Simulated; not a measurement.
## GaN (P6_3mc): Lu_Ga, q = 0

How does the lattice of GaN (P6_3mc) respond to Lu_Ga at charge 0, and which states lie at the filling edge? The model is a cell of 72 host atoms with 1 Ga taken out and 1 Lu put in.

Method: plane-wave PAW DFT, r2SCAN; relaxation and single points of a defect supercell.

## Step 1: The structure

The cell holds 72 atoms: 35 Ga, 36 N and 1 Lu. Its edges and angles: a = 9.550 Å, b = 9.550 Å, c = 10.368 Å, α = 90.0°, β = 90.0°, γ = 120.0°. It derives from GaN (space group P6_3mc). Nearest the centre at fractional (0.444, 0.556, 0.500): Lu34 at 0.00 Å, N11 at 1.95 Å, N43 at 1.95 Å, N35 at 1.95 Å, N40 at 1.95 Å, Ga9 at 3.18 Å, Ga13 at 3.18 Å, Ga41 at 3.18 Å.

As a file:

```xyz
72
Lattice="9.5498 0.0000 0.0000 -4.7749 8.2704 0.0000 0.0000 0.0000 10.3677" Properties=species:S:1:pos:R:3 pbc="T T T"
Ga    1.5916    0.9189    2.5873
Ga    0.0000    1.8379    5.1792
N     1.5916    0.9189    4.5405
N     0.0000    1.8379    1.9486
Ga    1.5916    0.9189    7.7711
Ga    0.0000    1.8379   10.3630
N     1.5916    0.9189    9.7243
N     0.0000    1.8379    7.1324
Ga    0.0000    3.6757    2.5873
Ga   -1.5916    4.5947    5.1792
N     0.0000    3.6757    4.5405
N    -1.5916    4.5947    1.9486
Ga    0.0000    3.6757    7.7711
Ga   -1.5916    4.5947   10.3630
N     0.0000    3.6757    9.7243
N    -1.5916    4.5947    7.1324
Ga   -1.5916    6.4325    2.5873
Ga   -3.1833    7.3515    5.1792
N    -1.5916    6.4325    4.5405
N    -3.1833    7.3515    1.9486
Ga   -1.5916    6.4325    7.7711
Ga   -3.1833    7.3515   10.3630
N    -1.5916    6.4325    9.7243
N    -3.1833    7.3515    7.1324
Ga    4.7749    0.9189    2.5873
Ga    3.1833    1.8379    5.1792
N     4.7749    0.9189    4.5405
N     3.1833    1.8379    1.9486
Ga    4.7749    0.9189    7.7711
Ga    3.1833    1.8379   10.3630
N     4.7749    0.9189    9.7243
N     3.1833    1.8379    7.1324
Ga    3.1833    3.6757    2.5873
Lu    1.5916    4.5947    5.1792
N     3.1833    3.6757    4.5405
N     1.5916    4.5947    1.9486
Ga    3.1833    3.6757    7.7711
Ga    1.5916    4.5947   10.3630
N     3.1833    3.6757    9.7243
N     1.5916    4.5947    7.1324
Ga    1.5916    6.4325    2.5873
Ga    0.0000    7.3515    5.1792
N     1.5916    6.4325    4.5405
N     0.0000    7.3515    1.9486
Ga    1.5916    6.4325    7.7711
Ga    0.0000    7.3515   10.3630
N     1.5916    6.4325    9.7243
N     0.0000    7.3515    7.1324
Ga    7.9582    0.9189    2.5873
Ga    6.3665    1.8379    5.1792
N     7.9582    0.9189    4.5405
N     6.3665    1.8379    1.9486
Ga    7.9582    0.9189    7.7711
Ga    6.3665    1.8379   10.3630
N     7.9582    0.9189    9.7243
N     6.3665    1.8379    7.1324
Ga    6.3665    3.6757    2.5873
Ga    4.7749    4.5947    5.1792
N     6.3665    3.6757    4.5405
N     4.7749    4.5947    1.9486
Ga    6.3665    3.6757    7.7711
Ga    4.7749    4.5947   10.3630
N     6.3665    3.6757    9.7243
N     4.7749    4.5947    7.1324
Ga    4.7749    6.4325    2.5873
Ga    3.1833    7.3515    5.1792
N     4.7749    6.4325    4.5405
N     3.1833    7.3515    1.9486
Ga    4.7749    6.4325    7.7711
Ga    3.1833    7.3515   10.3630
N     4.7749    6.4325    9.7243
N     3.1833    7.3515    7.1324
```

Known beforehand: the electronic dielectric constant, (5.83, 5.83, 6.02), and the static one, (10.10, 10.10, 11.19), computed on the host (DFPT, PBEsol, on the r2SCAN cell), and a cell off the functional's own equilibrium shifts the ionic part.

The cell's shortest repeat is 9.5 Å.

## Step 2: Relaxing the atoms, r2SCAN

Each atom starts 0.05 Å or so off its site in a random direction: a symmetric start keeps its symmetry, and would miss off-centre moves and Jahn–Teller distortions. Forces are taken at one point at (¼, ¼, ¼).

Input file q0.relax/input.yaml:

```yaml
crystal:
  lattice:
    - [9.54981763, 0.0, 0.0]
    - [-4.77490882, 8.27038467, 0.0]
    - [0.0, 0.0, 10.36766323]
  atoms:
    - { symbol: Ga, position: [0.22222222, 0.11111111, 0.24955312] }
    - { symbol: Ga, position: [0.11111111, 0.22222222, 0.49955312] }
    - { symbol: "N", position: [0.22222222, 0.11111111, 0.43794688] }
    - { symbol: "N", position: [0.11111111, 0.22222222, 0.18794688] }
    - { symbol: Ga, position: [0.22222222, 0.11111111, 0.74955312] }
    - { symbol: Ga, position: [0.11111111, 0.22222222, 0.99955312] }
    - { symbol: "N", position: [0.22222222, 0.11111111, 0.93794688] }
    - { symbol: "N", position: [0.11111111, 0.22222222, 0.68794688] }
    - { symbol: Ga, position: [0.22222222, 0.44444444, 0.24955312] }
    - { symbol: Ga, position: [0.11111111, 0.55555556, 0.49955312] }
    - { symbol: "N", position: [0.22222222, 0.44444444, 0.43794688] }
    - { symbol: "N", position: [0.11111111, 0.55555556, 0.18794688] }
    - { symbol: Ga, position: [0.22222222, 0.44444444, 0.74955312] }
    - { symbol: Ga, position: [0.11111111, 0.55555556, 0.99955312] }
    - { symbol: "N", position: [0.22222222, 0.44444444, 0.93794688] }
    - { symbol: "N", position: [0.11111111, 0.55555556, 0.68794688] }
    - { symbol: Ga, position: [0.22222222, 0.77777778, 0.24955312] }
    - { symbol: Ga, position: [0.11111111, 0.88888889, 0.49955312] }
    - { symbol: "N", position: [0.22222222, 0.77777778, 0.43794688] }
    - { symbol: "N", position: [0.11111111, 0.88888889, 0.18794688] }
    - { symbol: Ga, position: [0.22222222, 0.77777778, 0.74955312] }
    - { symbol: Ga, position: [0.11111111, 0.88888889, 0.99955312] }
    - { symbol: "N", position: [0.22222222, 0.77777778, 0.93794688] }
    - { symbol: "N", position: [0.11111111, 0.88888889, 0.68794688] }
    - { symbol: Ga, position: [0.55555556, 0.11111111, 0.24955312] }
    - { symbol: Ga, position: [0.44444444, 0.22222222, 0.49955312] }
    - { symbol: "N", position: [0.55555556, 0.11111111, 0.43794688] }
    - { symbol: "N", position: [0.44444444, 0.22222222, 0.18794688] }
    - { symbol: Ga, position: [0.55555556, 0.11111111, 0.74955312] }
    - { symbol: Ga, position: [0.44444444, 0.22222222, 0.99955312] }
    - { symbol: "N", position: [0.55555556, 0.11111111, 0.93794688] }
    - { symbol: "N", position: [0.44444444, 0.22222222, 0.68794688] }
    - { symbol: Ga, position: [0.55555556, 0.44444444, 0.24955312] }
    - { symbol: Lu, position: [0.44444444, 0.55555556, 0.49955312] }
    - { symbol: "N", position: [0.55555556, 0.44444444, 0.43794688] }
    - { symbol: "N", position: [0.44444444, 0.55555556, 0.18794688] }
    - { symbol: Ga, position: [0.55555556, 0.44444444, 0.74955312] }
    - { symbol: Ga, position: [0.44444444, 0.55555556, 0.99955312] }
    - { symbol: "N", position: [0.55555556, 0.44444444, 0.93794688] }
    - { symbol: "N", position: [0.44444444, 0.55555556, 0.68794688] }
    - { symbol: Ga, position: [0.55555556, 0.77777778, 0.24955312] }
    - { symbol: Ga, position: [0.44444444, 0.88888889, 0.49955312] }
    - { symbol: "N", position: [0.55555556, 0.77777778, 0.43794688] }
    - { symbol: "N", position: [0.44444444, 0.88888889, 0.18794688] }
    - { symbol: Ga, position: [0.55555556, 0.77777778, 0.74955312] }
    - { symbol: Ga, position: [0.44444444, 0.88888889, 0.99955312] }
    - { symbol: "N", position: [0.55555556, 0.77777778, 0.93794688] }
    - { symbol: "N", position: [0.44444444, 0.88888889, 0.68794688] }
    - { symbol: Ga, position: [0.88888889, 0.11111111, 0.24955312] }
    - { symbol: Ga, position: [0.77777778, 0.22222222, 0.49955312] }
    - { symbol: "N", position: [0.88888889, 0.11111111, 0.43794688] }
    - { symbol: "N", position: [0.77777778, 0.22222222, 0.18794688] }
    - { symbol: Ga, position: [0.88888889, 0.11111111, 0.74955312] }
    - { symbol: Ga, position: [0.77777778, 0.22222222, 0.99955312] }
    - { symbol: "N", position: [0.88888889, 0.11111111, 0.93794688] }
    - { symbol: "N", position: [0.77777778, 0.22222222, 0.68794688] }
    - { symbol: Ga, position: [0.88888889, 0.44444444, 0.24955312] }
    - { symbol: Ga, position: [0.77777778, 0.55555556, 0.49955312] }
    - { symbol: "N", position: [0.88888889, 0.44444444, 0.43794688] }
    - { symbol: "N", position: [0.77777778, 0.55555556, 0.18794688] }
    - { symbol: Ga, position: [0.88888889, 0.44444444, 0.74955312] }
    - { symbol: Ga, position: [0.77777778, 0.55555556, 0.99955312] }
    - { symbol: "N", position: [0.88888889, 0.44444444, 0.93794688] }
    - { symbol: "N", position: [0.77777778, 0.55555556, 0.68794688] }
    - { symbol: Ga, position: [0.88888889, 0.77777778, 0.24955312] }
    - { symbol: Ga, position: [0.77777778, 0.88888889, 0.49955312] }
    - { symbol: "N", position: [0.88888889, 0.77777778, 0.43794688] }
    - { symbol: "N", position: [0.77777778, 0.88888889, 0.18794688] }
    - { symbol: Ga, position: [0.88888889, 0.77777778, 0.74955312] }
    - { symbol: Ga, position: [0.77777778, 0.88888889, 0.99955312] }
    - { symbol: "N", position: [0.88888889, 0.77777778, 0.93794688] }
    - { symbol: "N", position: [0.77777778, 0.88888889, 0.68794688] }
  host:
    repeats: [3, 3, 2]
    atoms:
      - { symbol: Ga, position: [0.66666667, 0.33333333, 0.49910624] }
      - { symbol: Ga, position: [0.33333333, 0.66666667, 0.99910624] }
      - { symbol: "N", position: [0.66666667, 0.33333333, 0.87589376] }
      - { symbol: "N", position: [0.33333333, 0.66666667, 0.37589376] }
basis:
  ecutwfc: 500
  xc_grid: 2
hamiltonian:
  xc: r2scan
  pseudopotentials: { kind: paw, paw: { folder: soft_1 } }
kpoints:
  mp_grid: { grid: [1, 1, 1], shift: [0.25, 0.25, 0.25] }
scf:
  occupations: { method: fixed }
  max_iter: 60
output:
  forces: true
  charged_corrections:
    epsilon: [5.83, 5.83, 6.02]
    static_epsilon: [10.1, 10.1, 11.19]
    defect_position: [0.444444, 0.555556, 0.499553]
relax:
  f_tol: 0.02
  max_steps: 80
  random_displacement: { amplitude: 0.05, seed: 1548 }
checkpoint:
  write: "../q0.relax.run"
  compress: false
  write_wavefunctions: true
  write_every: 100000
```

On the command line:

```
$ dft run input.yaml --threads 4 --pin off --max-ram 15073MiB --backend cpu --events-out ev --progress --plain --runs-dir out
```

Numbers of over 12 decimals in the logs are rounded to 6 here.

The log of the run:

```text
[... repeated set-up lines and file paths are left out, and long positions are rounded to six places ...]
Engine: dft, aarch64-unknown-linux-gnu
Pseudopotentials: kind: paw
Pseudopotential: Ga, paw, valence charge 13, recommended cutoff 500 eV (meta_gga), soft_1/Ga.paw
Pseudopotential: N, paw, valence charge 5, recommended cutoff 500 eV (meta_gga), soft_1/N.paw
Pseudopotential: Lu, paw, valence charge 25, recommended cutoff 500 eV (meta_gga), soft_1/Lu.paw
Functional definition: r2SCAN
  parameter k0 = 0.174
  parameter k1 = 0.065
  parameter a1 = 4.9479
  exchange = r2scan_x(k0 = k0, k1 = k1, a1 = a1)
  correlation = r2scan_c
Crystal: 72 atoms, lattice volume = 818.845 Å³
Basis set: ecut = 500 eV, 20899 PW (Γ), exchange–correlation on 144×144×160 points (8 copies of the dense FFT grid, shifted against one another)
Bands: 402, of which v1, the nominal top of the filled ones, is band 330 counted from 1 (329 counted from 0)
Symmetry: 1 space group operations
k-points: 1
Non-local potential: Ga, projectors of the file, l = 0: 2, l = 1: 2, l = 2: 3, l = 3: 1
Non-local potential: N, projectors of the file, l = 0: 2, l = 1: 2, l = 2: 1
Non-local potential: Lu, projectors of the file, l = 0: 3, l = 1: 2, l = 2: 2, l = 3: 3
PAW form: soft (Blöchl's): semilocal exchange-correlation on the pseudo side does not see the compensation charge
PAW frozen core: Ga, regenerated for the run's functional (the file was generated under x = pbe(κ = 0.804, μ = 0.219515), c = pbe(β = 0.066725))
PAW frozen core: N, regenerated for the run's functional (the file was generated under x = pbe(κ = 0.804, μ = 0.219515), c = pbe(β = 0.066725))
PAW frozen core: Lu, regenerated for the run's functional (the file was generated under x = pbe(κ = 0.804, μ = 0.219515), c = pbe(β = 0.066725))
PAW one-centre angular grid: Ga, 590 points (default); XC on 160 Gauss nodes
PAW one-centre angular grid: N, 302 points (default); XC on 160 Gauss nodes
PAW one-centre angular grid: Lu, 974 points (default); XC on 160 Gauss nodes
Initial density: superposition of atomic densities (chi_scale 0.1, normalization cell, long waves kept (reshape's long-wave potential 0.29 eV rms))
Initial wavefunctions: pseudopotential atomic-orbital guess
Functional: x = r2scan, c = r2scan; τ floored in thin density (d = 2e-4 eV/Å³)
SCF iter   1: F=—  HF=-161328.381693 eV  |F-HF|=—  |Δ(HF+E_count)|=         —  Δρ=1.17e-1  dr2=1.14e2  dr2_τ=1.11e1  ethr=3.10e-3  ⟨swp⟩=5.0  Hψ=1404  notcnv=0  defer=63
preconditioner: auto → Resta (q_TF=auto, 2.632 Å⁻¹)  ε∞=4.5  [insulator: Δε(μ)=3.775 eV  Ē_g=17.688 eV  n_scr=242 (ndim 8)  ℏωp=33.3 eV  f_vac=0.000  ε∞_Penn≈4.5]
SCF iter   2: F=—  HF=-161303.742600 eV  |F-HF|=—  |Δ(HF+E_count)|=    2.46e1  Δρ=5.26e-2  dr2=1.77e1  dr2_τ=1.31e0  ethr=3.10e-3  ⟨swp⟩=4.0  Hψ=949  notcnv=0  defer=64
SCF iter   3: F=—  HF=-161304.654742 eV  |F-HF|=—  |Δ(HF+E_count)|=   9.12e-1  Δρ=2.15e-2  dr2=3.38e0  dr2_τ=1.98e-1  ethr=2.68e-3  ⟨swp⟩=4.0  Hψ=987  notcnv=0  defer=66
SCF iter   4: F=—  HF=-161303.422485 eV  |F-HF|=—  |Δ(HF+E_count)|=    1.23e0  Δρ=1.28e-2  dr2=9.63e-1  dr2_τ=8.73e-2  ethr=5.12e-4  ⟨swp⟩=5.0  Hψ=1143  notcnv=0  defer=66
SCF iter   5: F=—  HF=-161303.248651 eV  |F-HF|=—  |Δ(HF+E_count)|=   1.74e-1  Δρ=4.12e-3  dr2=1.27e-1  dr2_τ=7.43e-3  ethr=1.46e-4  ⟨swp⟩=3.0  Hψ=794  notcnv=0  defer=69
SCF iter   6: F=—  HF=-161303.282056 eV  |F-HF|=—  |Δ(HF+E_count)|=   3.34e-2  Δρ=2.51e-3  dr2=4.32e-2  dr2_τ=2.57e-3  ethr=1.92e-5  ⟨swp⟩=4.0  Hψ=789  notcnv=0  defer=70
SCF iter   7: F=—  HF=-161303.277802 eV  |F-HF|=—  |Δ(HF+E_count)|=   4.25e-3  Δρ=7.51e-4  dr2=4.04e-3  dr2_τ=1.52e-4  ethr=6.54e-6  ⟨swp⟩=3.0  Hψ=669  notcnv=0  defer=70
SCF iter   8: F=—  HF=-161303.276865 eV  |F-HF|=—  |Δ(HF+E_count)|=   9.36e-4  Δρ=3.54e-4  dr2=6.68e-4  dr2_τ=1.07e-5  ethr=6.12e-7  ⟨swp⟩=3.0  Hψ=963  notcnv=0  defer=70
SCF iter   9: F=—  HF=-161303.276699 eV  |F-HF|=—  |Δ(HF+E_count)|=   1.67e-4  Δρ=1.97e-4  dr2=2.36e-4  dr2_τ=4.37e-6  ethr=1.01e-7  ⟨swp⟩=2.0  Hψ=770  notcnv=0  defer=70
SCF iter  10: F=—  HF=-161303.276604 eV  |F-HF|=—  |Δ(HF+E_count)|=   9.47e-5  Δρ=5.20e-5  dr2=1.99e-5  dr2_τ=4.23e-6  ethr=3.58e-8  ⟨swp⟩=3.0  Hψ=996  notcnv=0  defer=70
SCF iter  11: F=-161303.276600 eV  HF=-161303.276599 eV  |F-HF|=4.14e-7  |Δ(HF+E_count)|=   4.61e-6  Δρ=1.06e-5  dr2=7.48e-7  dr2_τ=8.66e-8  ethr=1.52e-9  ⟨swp⟩=5.0  Hψ=1508  notcnv=0
SCF 1 converged in 11 iterations: F = -161303.276600 eV  dr2 = 7.48e-7
  greatest PAW one-centre occupation: 0.998 electrons in one spin orbital (limit 2), on the Lu atom at site 33 (counted from 0), in its partial waves of l = 0
relax step   1: F+E_penalty+E_count = -161303.27659990 eV  Δ(F+E_penalty+E_count) = +0.000e0 eV  max|allowed force component| = 7.003e0 eV/Å  Δτ_max = 0.0000 Å  (11 SCF iters, dr2 threshold 1.00e-5 eV, accepted)
[... the SCF cycles and remarks between the steps are left out from here to the last step ...]
relax step   2: F+E_penalty+E_count = -161306.27852965 eV  Δ(F+E_penalty+E_count) = -3.002e0 eV  max|allowed force component| = 1.556e0 eV/Å  Δτ_max = 0.1593 Å  (7 SCF iters, dr2 threshold 1.00e-4 eV, accepted)
relax step   3: F+E_penalty+E_count = -161306.86774510 eV  Δ(F+E_penalty+E_count) = -5.892e-1 eV  max|allowed force component| = 2.350e-1 eV/Å  Δτ_max = 0.0605 Å  (6 SCF iters, dr2 threshold 1.00e-4 eV, accepted)
relax step   4: F+E_penalty+E_count = -161306.88149967 eV  Δ(F+E_penalty+E_count) = -1.375e-2 eV  max|allowed force component| = 3.457e-2 eV/Å  Δτ_max = 0.0124 Å  (7 SCF iters, dr2 threshold 3.45e-6 eV, accepted)
SCF iter   1: F=—  HF=-161306.881156 eV  |F-HF|=—  |Δ(HF+E_count)|=         —  Δρ=3.84e-4  dr2=5.06e-4  dr2_τ=1.44e-3  ethr=8.71e-7  ⟨swp⟩=5.0  Hψ=912  notcnv=0  defer=70
SCF iter   2: F=—  HF=-161306.881594 eV  |F-HF|=—  |Δ(HF+E_count)|=   4.38e-4  Δρ=1.98e-4  dr2=1.18e-4  dr2_τ=3.29e-6  ethr=7.66e-8  ⟨swp⟩=2.0  Hψ=770  notcnv=0  defer=70
SCF iter   3: F=—  HF=-161306.881599 eV  |F-HF|=—  |Δ(HF+E_count)|=   5.46e-6  Δρ=3.95e-5  dr2=1.22e-5  dr2_τ=1.47e-6  ethr=1.80e-8  ⟨swp⟩=2.0  Hψ=666  notcnv=0  defer=70
SCF iter   4: F=—  HF=-161306.882143 eV  |F-HF|=—  |Δ(HF+E_count)|=   5.44e-4  Δρ=1.96e-5  dr2=2.50e-6  dr2_τ=4.19e-7  ethr=1.84e-9  ⟨swp⟩=2.0  Hψ=666  notcnv=0  defer=69
SCF iter   5: F=—  HF=-161306.882143 eV  |F-HF|=—  |Δ(HF+E_count)|=   2.67e-8  Δρ=6.70e-6  dr2=3.78e-7  dr2_τ=1.55e-8  ethr=3.79e-10  ⟨swp⟩=3.0  Hψ=669  notcnv=0  defer=69
SCF iter   6: F=—  HF=-161306.882143 eV  |F-HF|=—  |Δ(HF+E_count)|=   3.43e-8  Δρ=4.26e-6  dr2=1.16e-7  dr2_τ=7.71e-9  ethr=1.52e-11  ⟨swp⟩=6.0  Hψ=2019  notcnv=0
SCF iter   7: F=-161306.882143 eV  HF=-161306.882143 eV  |F-HF|=1.43e-9  |Δ(HF+E_count)|=   8.12e-8  Δρ=1.52e-6  dr2=1.52e-8  dr2_τ=6.97e-10  ethr=1.52e-11  ⟨swp⟩=5.0  Hψ=1417  notcnv=0
SCF 5 converged in 7 iterations: F = -161306.882143 eV  dr2 = 1.52e-8
relax step   5: F+E_penalty+E_count = -161306.88214262 eV  Δ(F+E_penalty+E_count) = -6.430e-4 eV  max|allowed force component| = 6.703e-3 eV/Å  Δτ_max = 0.0035 Å  (7 SCF iters, accepted)
NSCF: frozen V_eff on 1 k-points
the band table was solved once a step of the walk had ended and its energy, with any forces and stress, was formed, with the checks that follow a solve (1479 applications of the Hamiltonian). They found nothing against the state; [...]
iter 1 solved again at ethr=2.31e-12 eV; its pass at ethr=3.10e-3 eV (dr2=1.53e-8 eV) is discarded
SCF iter   1: F=—  HF=-161306.882143 eV  |F-HF|=—  |Δ(HF+E_count)|=         —  Δρ=1.52e-6  dr2=1.52e-8  dr2_τ=6.96e-10  ethr=2.31e-12  ⟨swp⟩=2.0  Hψ=1441  notcnv=0
SCF iter   2: F=-161306.882143 eV  HF=-161306.882143 eV  |F-HF|=2.56e-9  |Δ(HF+E_count)|=   3.49e-9  Δρ=8.47e-7  dr2=5.34e-9  dr2_τ=1.78e-10  ethr=2.30e-12  ⟨swp⟩=4.0  Hψ=1315  notcnv=0
SCF 6 converged in 2 iterations: F = -161306.882143 eV  dr2 = 5.34e-9
NSCF: frozen V_eff on 1 k-points
the band table was solved once a step of the walk had ended and its energy, with any forces and stress, was formed, with the checks that follow a solve (1171 applications of the Hamiltonian). They found nothing against the state; [...]
SCF converged after 2 iterations
Free energy (F): -161306.882143 eV
Harris-Foulkes:  -161306.882143 eV  (|F-HF|=2.56e-9)
Internal energy: -161306.882143 eV  (E = F + TS)
E sigma→0 (E₀):  -161306.882143 eV
Fermi energy:    9.439905 eV
--- Per-component energies (eV) ---
  E_band       = -392.937609
  E_kinetic    = 8986.597674
  E_local      = -56573.817677  (includes V_loc(G=0)·N_el)
  E_nonlocal   = -1146.925738
  E_hartree    = 34449.585687
  E_xc         = -4328.855617
  E_vxc        = -5283.449242  (∫ρ·V_xc dr)
  E_paw        = -82510.022000  (= ΣΔE_a)
  E_vpaw       = -15563.200227  (= ΣTr[D̂ρ^β])
  E_aug_tail   = 0.000835  (compensation charges beyond the density's cutoff)
  E_vtau       = 288.685463  (kinetic-family band-sum trace: ∫τ·v_τ [+ j·A + Jᵃ·Aᵃ] dr)
  E_ewald      = -60160.196790
  E_core_change = -23.248515  (= ΣΔE_core)
  E_smearing   = -0.000000  (= −TS)
  E_closure    = 0.000000  (closes the sum)
  Σ components = -161306.882143   (vs F -161306.882143, Δ=0.00e0)
--- Forces (eV/Å), atoms counted from 1 ---
  atom   1  Ga    -0.00112719     0.00375260     0.00324374
  atom   2  Ga     0.00371468     0.00274184     0.00297049
  [... 6 atoms left out ...]
  atom   9  Ga    -0.00427856    -0.00141660     0.00338257
  [... 1 atom left out ...]
  atom  11  N     -0.00643082    -0.00049548    -0.00041083
  [... 1 atom left out ...]
  atom  13  Ga     0.00141188     0.00503890     0.00487611
  [... 19 atoms left out ...]
  atom  33  Ga     0.00538879    -0.00089085    -0.00011076
  atom  34  Lu     0.00199727    -0.00055344    -0.00307488
  atom  35  N     -0.00496129    -0.00049075     0.00422370
  [... 4 atoms left out ...]
  atom  40  N      0.00145679    -0.00292970    -0.00486456
  atom  41  Ga     0.00091661     0.00364265    -0.00004518
  [... 1 atom left out ...]
  atom  43  N     -0.00239944    -0.00138180     0.00383885
  [... 1 atom left out ...]
  atom  45  Ga     0.00105238    -0.00010720     0.00508178
  [... 27 atoms left out ...]
  max |Σ_I F_I| component: 1.52e-3 eV/Å
--- Band table (eV) ---
  k-point 0: bands = ["-45.2954", "-15.6618", "-15.6563", "-15.6266", [... 394 left out ...] "18.8176", "18.8772", "18.9136", "18.9583"]
--- Relaxed structure (5 steps of the walk, 5 accepted, 0 SCFs on fresh bases) ---
  F+E_penalty+E_count = -161306.88214262 eV   max|allowed force component| = 6.703e-3 eV/Å
  atoms:
    - { symbol: Ga, position: [0.222082, 0.110089, 0.249224] }
    - { symbol: Ga, position: [0.106777, 0.219086, 0.498921] }
    [... 6 atoms left out ...]
    - { symbol: Ga, position: [0.217482, 0.441398, 0.245896] }
    [... 1 atom left out ...]
    - { symbol: N, position: [0.201881, 0.434374, 0.431112] }
    [... 1 atom left out ...]
    - { symbol: Ga, position: [0.220262, 0.442661, 0.754008] }
    [... 19 atoms left out ...]
    - { symbol: Ga, position: [0.558079, 0.440996, 0.245574] }
    - { symbol: Lu, position: [0.444786, 0.554480, 0.497353] }
    - { symbol: N, position: [0.565654, 0.433435, 0.431001] }
    [... 4 atoms left out ...]
    - { symbol: N, position: [0.444522, 0.554695, 0.703827] }
    - { symbol: Ga, position: [0.557736, 0.781683, 0.245936] }
    [... 1 atom left out ...]
    - { symbol: N, position: [0.564820, 0.797437, 0.431117] }
    [... 1 atom left out ...]
    - { symbol: Ga, position: [0.556420, 0.778906, 0.754026] }
    [... 27 atoms left out ...]
```

The job ended after 4.1 min (4 threads of Arm Neoverse V1, shared host; peak memory 2.9 GiB).

(Continued in part 2 of 2.)

[Logs are printed without paths, hosts, clocks, repeated set-up lines and the standing remarks that a program may print on its own settings, such as how far it seeks lower states.]

[Hosts, paths, dates, database ids (printed as entryN), source tags and the programs' standing remarks are cut or masked in the printed files.]

[A defect's name tells the site on which it was built; relaxed atoms can leave that site.]

[For some hosts the program warned that the k-mesh of the response run may be too coarse for force constants and the static dielectric constant; such warnings are not shown here.]
